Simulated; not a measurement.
**Which settings matter for the resistivity of NiTe2 (P-3m1)**

Aim: find which meshes, smearing and cutoff the coupling and resistivity of NiTe2 (P-3m1) need. The first relaxation steps of the session are not shown, so no cell shown is the starting entry, unless a step says so.

Main program and level: unnamed code; DFT PBEsol, scalar-relativistic, plane waves, PAW.

**Measured values to reproduce.**

“Topological Type-II Dirac Fermions Approaching the Fermi Level in a Transition Metal Dichalcogenide NiTe2” (2018, arxiv:1808.07610) reports for NiTe2, by low-temperature heat capacity (single crystal grown from Te solution): Sommerfeld coefficient γ (electronic specific heat coefficient) 5.71 mJ/(mol K²).

## 1. The cell after earlier relaxation steps

The structure is trigonal, space group P-3m1 (No. 164). Conventional cell: a = 3.837 Å, b = 3.837 Å, c = 5.131 Å, α = 90.00°, β = 90.00°, γ = 120.00°. Nearest to Ni lie 6 Te at 2.56 Å. Nearest to Te lie 3 Ni at 2.56 Å. Farther neighbours and most contacts between anions are not listed.

## 2. Tight relaxation

Residual forces and stress shift phonon frequencies, so the cell is relaxed again, with tight thresholds and the mesh and smearing of this input. Earlier relaxation steps are not shown.

Contents of input.yaml:

```yaml
crystal:
  lattice:
    - [3.8368976584, 0.0, 0.0]
    - [-1.9184488292, 3.3228508439, 0.0]
    - [0.0, 0.0, 5.1313556032]
  atoms:
    - { symbol: Ni, position: [0.0, 0.0, 0.0] }
    - { symbol: Te, position: [0.3333333333, 0.6666666667, 0.2515535361] }
    - { symbol: Te, position: [0.6666666667, 0.3333333333, 0.7484464639] }
kpoints:
  mp_grid: { grid: [9, 9, 6] }
hamiltonian:
  xc: pbesol
scf:
  occupations: { method: methfessel_paxton, width: 0.2 }
output:
  forces: true
  stress: true
  eigenvalues: true
relax:
  adjacent_minimum: "off"
  f_tol: 0.001
  max_steps: 60
  cell: { stress_tol: 0.01 }
```

The run is started by

```
dft run input.yaml --threads 8 --pin off --max-ram 16384MiB --backend cpu --events-out ev --progress --plain --runs-dir out
```

Numbers of over 12 decimals in the logs are rounded to 6 here.

Log:

```text
[the first part of the log is left out]
  E_paw        = -10767.311986  (= ΣΔE_a)
  E_vpaw       = -1289.239548  (= ΣTr[D̂ρ^β])
  E_aug_tail   = 0.000025  (compensation charges beyond the density's cutoff)
  E_ewald      = -5834.143131
  E_core_change = 0.946919  (= ΣΔE_core)
  E_smearing   = 0.000229  (= −TS)
  E_closure    = -0.000000  (closes the sum)
  Σ components = -19608.776802   (vs F -19608.776802, Δ=0.00e0)
--- Forces (eV/Å), atoms counted from 1 ---
  atom   1  Ni    -0.00000000     0.00000000     0.00000000
  atom   2  Te     0.00000000     0.00000000     0.00001483
  atom   3  Te     0.00000000     0.00000000    -0.00001483
  max |Σ_I F_I| component: 1.45e-19 eV/Å
--- Stress (GPa, compression-positive) ---
        0.000213       0.000000       0.000000
        0.000000       0.000213      -0.000000
        0.000000      -0.000000       0.000091
  P = ⅓ Tr σ = 0.0002 GPa (0.002 kbar)
--- Band table (eV; the first three rows and the last of 62) ---
  k-point 0: bands = ["-90.2975", "-50.8709", "-50.8709", "-50.8171", "-24.3173", "-24.3173", "-24.3139", "-24.3088", "-24.2881", "-24.2881", "-24.2726", "-24.2726", "-24.2719", "-24.2719", "-1.1740", "2.5433", "6.6105", "9.1453", "9.1453", "10.7074", "10.7074", "11.2237", "13.1952", "13.1952", "13.8104", "13.8104", "15.4878", "16.2811", "18.4397", "19.3925"]
  k-point 1: bands = ["-90.2975", "-50.8709", "-50.8709", "-50.8171", "-24.3159", "-24.3159", "-24.3135", "-24.3091", "-24.2912", "-24.2912", "-24.2730", "-24.2730", "-24.2698", "-24.2698", "-1.0362", "2.0395", "7.3118", "9.1755", "9.1755", "10.7022", "10.7022", "11.2282", "12.9737", "12.9737", "14.0784", "14.0784", "14.7646", "16.4710", "18.6870", "19.0199"]
  k-point 2: bands = ["-90.2975", "-50.8709", "-50.8709", "-50.8171", "-24.3126", "-24.3119", "-24.3119", "-24.3099", "-24.2978", "-24.2978", "-24.2725", "-24.2725", "-24.2677", "-24.2677", "-0.6413", "1.1102", "8.7672", "9.2385", "9.2385", "10.6932", "10.6932", "11.2316", "12.6921", "12.6921", "13.2954", "14.4701", "14.4701", "17.0216", "18.4532", "18.4532"]
  k-point 61: bands = ["-90.2974", "-50.8713", "-50.8713", "-50.8170", "-24.3172", "-24.3172", "-24.3046", "-24.3046", "-24.2940", "-24.2940", "-24.2690", "-24.2682", "-24.2682", "-24.2669", "1.6828", "1.6828", "7.1819", "7.1819", "7.6441", "8.8259", "10.3583", "10.3583", "10.8609", "11.1397", "11.1397", "15.2951", "15.2951", "20.0375", "20.0375", "20.3582"]
--- Relaxed structure (5 steps of the walk, 5 accepted, 1 SCFs on fresh bases) ---
  F+E_penalty+E_count = -19608.77680218 eV   max|allowed force component| = 1.483e-5 eV/Å   (the final SCF, on the basis selected at the relaxed cell)
  cell:  # Å, volume = 65.4148 Å³
    - [3.836001, 0, 0]
    - [-1.918001, 3.322075, 0]
    - [0, 0, 5.133193]
  atoms:
    - { symbol: Ni, position: [0, 0, 0] }
    - { symbol: Te, position: [0.333333, 0.666667, 0.251472] }
    - { symbol: Te, position: [0.666667, 0.333333, 0.748528] }
```

Wall time 4.6 s (8 threads of Arm Neoverse V2, shared host); peak memory 0.51 GiB.

This run has no spin polarisation, although Ni can carry a moment.

Little changed from the start: no atom moved by 0.005 Å and no cell edge by 0.1 %.

Numbers from this step:

```
pressure          : 1.72e-4 GPa
volume per atom   : 21.80 Å³
metallic on mesh  : yes
gap on the k-mesh : 0 eV
```

The largest force is now 1.5e-5 eV/Å and the largest stress component 2.1e-4 GPa, small enough for phonons.

## 3. Coupling and resistivity: k mesh 9×9×6

The k mesh carries the ground state and the response; it alone departs from the middle rung (q 3×3×2, k 6×6×4, scattering 12×12×8, Methfessel–Paxton 0.2 eV or Gaussian 0.15 eV for a magnet, default cutoff).

Contents of input.yaml:

```yaml
crystal:
  lattice:
    - [3.8360012436, 0.0, 0.0]
    - [-1.9180006218, 3.3220745259, 0.0]
    - [0.0, 0.0, 5.1331934959]
  atoms:
    - { symbol: Ni, position: [0.0, 0.0, 0.0] }
    - { symbol: Te, position: [0.3333333333, 0.6666666667, 0.2514715756] }
    - { symbol: Te, position: [0.6666666667, 0.3333333333, 0.7485284244] }
kpoints:
  mp_grid: { grid: [9, 9, 6] }
hamiltonian:
  xc: pbesol
scf:
  occupations: { method: methfessel_paxton, width: 0.2 }
output:
  eigenvalues: true
phonons:
  method: dfpt
  qmesh: [3, 3, 2]
  temperatures: { t_max: 1000, t_step: 50 }
  qpath:
    path:
      - [[0.0, 0.0, 0.0], [0.5, 0.0, 0.0], [0.33333333, 0.33333333, 0.0], [0.0, 0.0, 0.0], [0.0, 0.0, 0.5], [0.5, 0.0, 0.5], [0.33333333, 0.33333333, 0.5], [0.0, 0.0, 0.5]]
      - [[0.5, 0.0, 0.5], [0.5, 0.0, 0.0]]
      - [[0.33333333, 0.33333333, 0.5], [0.33333333, 0.33333333, 0.0]]
    npoints: 10
  electrical_resistivity:
    mesh: [12, 12, 8]
    temperatures: [20.0, 50.0, 80.0, 100.0, 150.0, 200.0, 273.0, 300.0, 400.0, 500.0, 600.0, 800.0]
  superconductivity: { mesh: [12, 12, 8], eliashberg_equations: false }
```

Log:

```text
Warning: phonons: the dynamical matrix that this run interpolates holds no multipole term above the dipole-dipole one, and a site of this crystal is no centre of inversion, so its interpolated transverse optical and acoustic branches and sound speeds can stay off near Gamma, and the density of states and the thermodynamics with them. What a run solves at a wave vector of phonons.qpoints, Gamma apart, where the deck admits one, is free of this, and under fd what a larger phonons.supercell samples
[...]
Crystal: 3 atoms, lattice volume = 65.415 Å³
Basis set: ecut = 420 eV, 1277 PW (Γ), exchange–correlation on 54×54×72 points (8 copies of the dense FFT grid, shifted against one another)
Bands: 30, of which v1, the nominal top of the filled ones, is band 25 counted from 1 (24 counted from 0)
Symmetry: 12 space group operations
k-points: 62 of 486
[...]
SCF iter   1: F=—  HF=-19608.789778 eV  |F-HF|=—  |Δ(HF+E_count)|=         —  Δρ=1.77e-2  dr2=1.45e-1  ethr=1.77e-3  ⟨swp⟩=5.5  Hψ=7391  notcnv=0
[...]
SCF iter  11: F=-19608.776802 eV  HF=-19608.776802 eV  |F-HF|=7.28e-12  |Δ(HF+E_count)|=    0.00e0  S|Δr|=    0.00e0  Δρ=1.01e-7  dr2=4.36e-12  ethr=1.00e-12  ⟨swp⟩=6.2  Hψ=10120  notcnv=0
SCF 1 converged in 11 iterations: F = -19608.776802 eV  dr2 = 4.36e-12
[...]
iter 1 solved again at ethr=1.02e-7 eV; its pass at ethr=3.10e-3 eV (dr2=5.12e-5 eV) is discarded
SCF iter   1: F=—  HF=-19608.776800 eV  |F-HF|=—  |Δ(HF+E_count)|=         —  Δρ=6.13e-7  dr2=2.24e-10  ethr=1.02e-7  ⟨swp⟩=3.8  Hψ=12447  notcnv=0
eigensolver tolerance schedule: the retry pair's looser diagonalisation over-reported the residual by 228642.08 of it (diagonalisation noise at an unbounded share of the residual, at the tolerance the schedule requests for it); recorded, not acted on — ethr = c·dr2/N_el stays at c = 1.0e-1
[...]
SCF iter   2: F=—  HF=-19608.776802 eV  |F-HF|=—  |Δ(HF+E_count)|=   1.74e-6  S|Δr|=    0.00e0  Δρ=4.36e-7  dr2=5.76e-11  ethr=1.00e-12  ⟨swp⟩=4.1  Hψ=5474  notcnv=0
[...]
SCF iter   4: F=-19608.776802 eV  HF=-19608.776802 eV  |F-HF|=1.09e-11  |Δ(HF+E_count)|=  3.64e-12  S|Δr|=    0.00e0  Δρ=6.65e-8  dr2=3.28e-12  ethr=1.00e-12  ⟨swp⟩=4.5  Hψ=5530  notcnv=0
SCF 2 converged in 4 iterations: F = -19608.776802 eV  dr2 = 3.28e-12
phonons: the bands overlap, so this run is a metal and interpolates without the dipole-dipole term. If the crystal is really an insulator or semiconductor, its LO-TO splitting is missing
NSCF: frozen V_eff on 62 k-points
[...]
DFPT response loops at q = (0, 0, 0) (fractional): preconditioner auto → Kerker (q_TF=auto, 2.609 Å⁻¹) (partly filled bands, converged f_vac=0.008); β = 1.00, the filter's whole step (`scf.mixing.beta` (0.50) is not read by the response loops under this deck's `scf.mixing.preconditioner`; to damp them name `kerker` or `kerker_dos`, under which they read `scf.mixing.beta`, and type it under 1.00, their step now; both keys bind the ground state too); Broyden in place of MSR1
[...]
SCF iter   1: F=—  HF=-19608.789778 eV  |F-HF|=—  |Δ(HF+E_count)|=         —  Δρ=1.77e-2  dr2=1.45e-1  ethr=1.77e-3  ⟨swp⟩=5.5  Hψ=7391  notcnv=0
[...]
SCF iter  11: F=-19608.776802 eV  HF=-19608.776802 eV  |F-HF|=3.64e-12  |Δ(HF+E_count)|=    0.00e0  S|Δr|=    0.00e0  Δρ=1.01e-7  dr2=4.37e-12  ethr=1.00e-12  ⟨swp⟩=2.2  Hψ=5878  notcnv=0
SCF 3 converged in 11 iterations: F = -19608.776802 eV  dr2 = 4.37e-12
[...]
SCF converged after 11 iterations
Stability not checked: this state was not tested for a lower state beside it, because cold or Methfessel-Paxton smearing, or corrected tetrahedra, fill the levels in a way that the test cannot read (fill_not_monotonic; see scf.lower_state_search)
Free energy (F): -19608.776802 eV
[...]
Internal energy: -19608.777032 eV  (E = F + TS)
E sigma→0 (E₀):  -19608.776860 eV
Entropy (-TS):   0.000229 eV (0.076 meV/atom)
Fermi energy:    12.966016 eV
[...]
--- Band table (eV; the first three rows and the last of 62) ---
  k-point 0: bands = [... 21 lower, 11.2237, 13.1952, 13.1952, 13.8104, 13.8104, 15.4878, 16.2811, 18.4397, ... 1 higher]
  k-point 1: bands = [... 21 lower, 11.2282, 12.9737, 12.9737, 14.0784, 14.0784, 14.7646, 16.4710, 18.6870, ... 1 higher]
  k-point 2: bands = [... 21 lower, 11.2316, 12.6921, 12.6921, 13.2954, 14.4701, 14.4701, 17.0216, 18.4532, ... 1 higher]
  k-point 61: bands = [... 21 lower, 10.3583, 10.8609, 11.1397, 11.1397, 15.2951, 15.2951, 20.0375, 20.0375, ... 1 higher]
--- Phonons (Γ-DFPT): 4 representative perturbations + reference (Σ response iterations 17) ---
  ASR residual: 5.492e-5 → 0.000e0 eV/Å²; symmetrization residual: 3.852e-8 eV/Å²
  ASR residual per site (eV/Å²): 5.49e-5 4.68e-5 4.68e-5
  Γ frequencies (cm⁻¹): 0.00 0.00 0.00 89.47 89.47 144.66 210.42 225.23 225.23
--- Phonons (arbitrary-q DFPT): 6 irreducible q on the 3×3×2 mesh ---
  q = [0.0000, 0.0000, 0.0000] (star 1, of the zone-centre solve; hermiticity 8.65e-9, symmetrization 2.65e-12): -0.00 -0.00 0.00 89.47 89.47 144.66 210.42 225.23 225.23
  q = [0.0000, 0.0000, -0.5000] (star 1, 4 solved perturbations in 404 linear systems a pass and spin channel, the states on 140 of 486 k-point pairs; hermiticity 2.71e-5, symmetrization 8.96e-6): 33.85 33.85 68.68 102.62 102.62 139.23 211.86 220.42 220.42
  q = [0.0000, 0.3333, 0.0000] (star 6, 6 solved perturbations on 270 of 486 k-point pairs; hermiticity 8.95e-8, symmetrization 6.76e-13): 63.42 69.67 101.90 102.77 122.21 137.82 200.88 218.45 219.14
[...]
sum rule: each row above includes the acoustic sum rule's correction from the zone centre's row sums; it moved no ω² by more than (0.50 cm⁻¹)²
  mesh force constants: q→R imaginary residual 0.00e0; ASR residual 5.492e-5 → 0.000e0 eV/Å²; symmetrization residual 8.882e-15 eV/Å²
  interpolated dispersion: 93 rows × 9 modes
  density of states and harmonic sums: on the 21×21×12 q-mesh, interpolated from the force constants of a 3×3×2 supercell (no non-analytic term)
  largest difference from the sums on the solved wave vectors: F 4.45e-2 eV, S 5.88e-5 and C_V 1.43e-5 eV/K
  zero-point energy: 0.075923 eV/cell   skipped modes (ω ≤ 0): 3   left out of the sums: 6.30e-5 of the cell's modes: C_V's classical limit lies that fraction below 3 k_B per atom; for a crystal, a wire or a layer, F and S can be off by more, and a phonons.interpolated_qmesh denser along its periods is the remedy for the sampling
--- Electrical resistivity: potentials and phonons of a 3×3×2 supercell ---
  scattering by harmonic phonons alone, with no dipole-dipole term; scattering by other electrons, impurities, surfaces and spin disorder is left out, and so is spin–orbit coupling
  the resistivity is that of a variational response, whose dependence on the energy is improved iteratively
  at the Fermi level of each mesh (of a tensor a third of its trace):
           mesh   spin    states/(eV spin)  plasma energy (eV)         λ      λ_tr    ħω_log (meV)
        12×12×8                     0.8041              5.4478    0.4462    0.4610          11.406
          6×6×4                     0.6448              5.2106    0.3664    0.3643          11.609
  resistivity on the deck's mesh, µΩ·cm:
     T (K)       trace/3  mesh converged            xx            yy            zz    lowest order   relaxation time
     20.00     8.5878e-2              no     8.8251e-2     8.8251e-2     8.1133e-2       1.4052e-1         9.4678e-2
     50.00      1.4184e0              no      1.4366e0      1.4366e0      1.3820e0        1.6892e0          1.4394e0
     80.00      3.4379e0              no      3.4683e0      3.4683e0      3.3770e0        3.7662e0          3.4391e0
    100.00      4.8172e0              no      4.8537e0      4.8537e0      4.7441e0        5.1701e0          4.7997e0
    150.00      8.1708e0              no      8.2209e0      8.2209e0      8.0706e0        8.6066e0          8.1068e0
    200.00      1.1403e1              no      1.1466e1      1.1466e1      1.1278e1        1.1949e1          1.1297e1
    273.00      1.5999e1              no      1.6077e1      1.6077e1      1.5843e1        1.6726e1          1.5838e1
    300.00      1.7674e1              no      1.7757e1      1.7757e1      1.7507e1        1.8470e1          1.7493e1
    400.00      2.3784e1              no      2.3881e1      2.3881e1      2.3590e1        2.4850e1          2.3535e1
    500.00      2.9782e1              no      2.9886e1      2.9886e1      2.9575e1        3.1130e1          2.9467e1
    600.00      3.5696e1              no      3.5799e1      3.5799e1      3.5490e1        3.7338e1          3.5320e1
    800.00      4.7390e1              no      4.7474e1      4.7474e1      4.7223e1        4.9662e1          4.6894e1
  mean free path at 20 K (of a tensor a third of its trace): 1849 nm by what each carries, 1422 by the Fermi surface alone
  Hall coefficient in a weak field at 20 K (a third of the trace): -1.026e-10 m³/C (how far it moves between the two finest meshes is not known); by each state's relaxation time: -9.520e-11 m³/C; by a constant relaxation time: 1.488e-11 m³/C
[...]
the resistivity times a path that all electrons share, by the Fermi surface of the deck's mesh alone (a third of the trace): 1.221e-15 Ω·m²
  not converged in the mesh (λ; λ_tr; the resistivity at 20 K by 38.38 %; the resistivity at 50 K by 35.00 %; the resistivity at 80 K by 33.98 %; the resistivity at 100 K by 33.50 %; the resistivity at 150 K by 32.87 %; the resistivity at 200 K by 32.49 %; the resistivity at 273 K by 31.83 %; the resistivity at 300 K by 31.55 %; the resistivity at 400 K by 30.20 %; the resistivity at 500 K by 28.60 %; the resistivity [...]
  vibrations of 18 cells: unjudged by the run; compare a larger repeat
  the changes of the potential over all sites missed a rigid shift's by 0.00 % (the site terms' by 0.02 %)
  at the force constants' own smearing the fine mesh and the k-points of their solves give squared frequencies that differ by 9.8 % of the larger at the most, at (0, 0, 0)
--- Superconductivity: potentials and phonons of a 3×3×2 supercell ---
  pairing by harmonic phonons, in the closed forms alone; spin fluctuations are left out, and so is spin–orbit coupling
           mesh         λ    ħω_log (meV)  μ* declared at (meV)
        12×12×8    0.4462          11.406               13.862
          6×6×4    0.3664          11.609               14.070
  λ by the species' shares of the modes' patterns: Ni 0.0734, Te 0.3728
  transition temperature on the deck's mesh (K), isotropic and anisotropic, restricted to the Fermi surface (FSR) and over the full bandwidth (FBW), and the last with the density of states resolved in a narrower window:
        μ*   McMillan   Allen–Dynes      iso. FSR      iso. FBW    aniso. FSR    aniso. FBW  narrow window
      0.08      1.393         1.422             -             -             -             -              -
      0.10      0.981         1.000             -             -             -             -              -
      0.12      0.650         0.662             -             -             -             -              -
      0.13      0.515         0.523             -             -             -             -              -
      0.14      0.398         0.405             -             -             -             -              -
      0.16      0.220         0.223             -             -             -             -              -
      0.20      0.042         0.042             -             -             -             -              -
  not judged without the Eliashberg equations: between neighbouring meshes, the two finest first, λ moves by 17.87 %
  vibrations of 18 cells: unjudged by the run; compare a larger repeat
[...]
```

The job ended after 5.7 min (8 threads; peak memory 4.3 GiB).

In the SCF lines HF is the Harris–Foulkes energy and dr2 the Hartree energy of the density residual, in eV; the loop may stop once dr2 is under the threshold and the program's other checks hold. Hψ counts applications of the Hamiltonian.

This step gave:

| Item | Value |
| --- | --- |
| zero point energy | 0.07592 eV/cell |
| share of imaginary modes in the plain interpolation between solved wavevectors | 0 |
| highest frequency, solved or plainly interpolated | 226.1 cm⁻¹ |
| Debye temperature (second moment) | 277 K |
| resistivity at 300 K | 17.67 μΩ cm, mean of the axes |
| coupling constant λ | 0.4462 |
| density of states at the Fermi level | 0.8041 states/eV a spin and cell |
| log mean phonon energy ħω_log | 11.41 meV |
| transport coupling constant λ_tr | 0.4601, 0.4601, 0.4626 (xx, yy, zz) |
| Drude plasma energy | 5.414, 5.414, 5.514 eV (xx, yy, zz) |
| resistivity times mean free path | 12.62, 12.62, 11.41 × 10⁻¹⁶ Ω m² (xx, yy, zz) |
| second-moment phonon energy ħω₂ | 13.86 meV |

[end of part 1 of 7]

[Logs are printed without paths, hosts, clocks, repeated set-up lines and the standing remarks that a program may print on its own settings, such as how far it seeks lower states.]

[Hosts, paths, dates, database ids (printed as entryN), source tags and the programs' standing remarks are cut or masked in the printed files.]
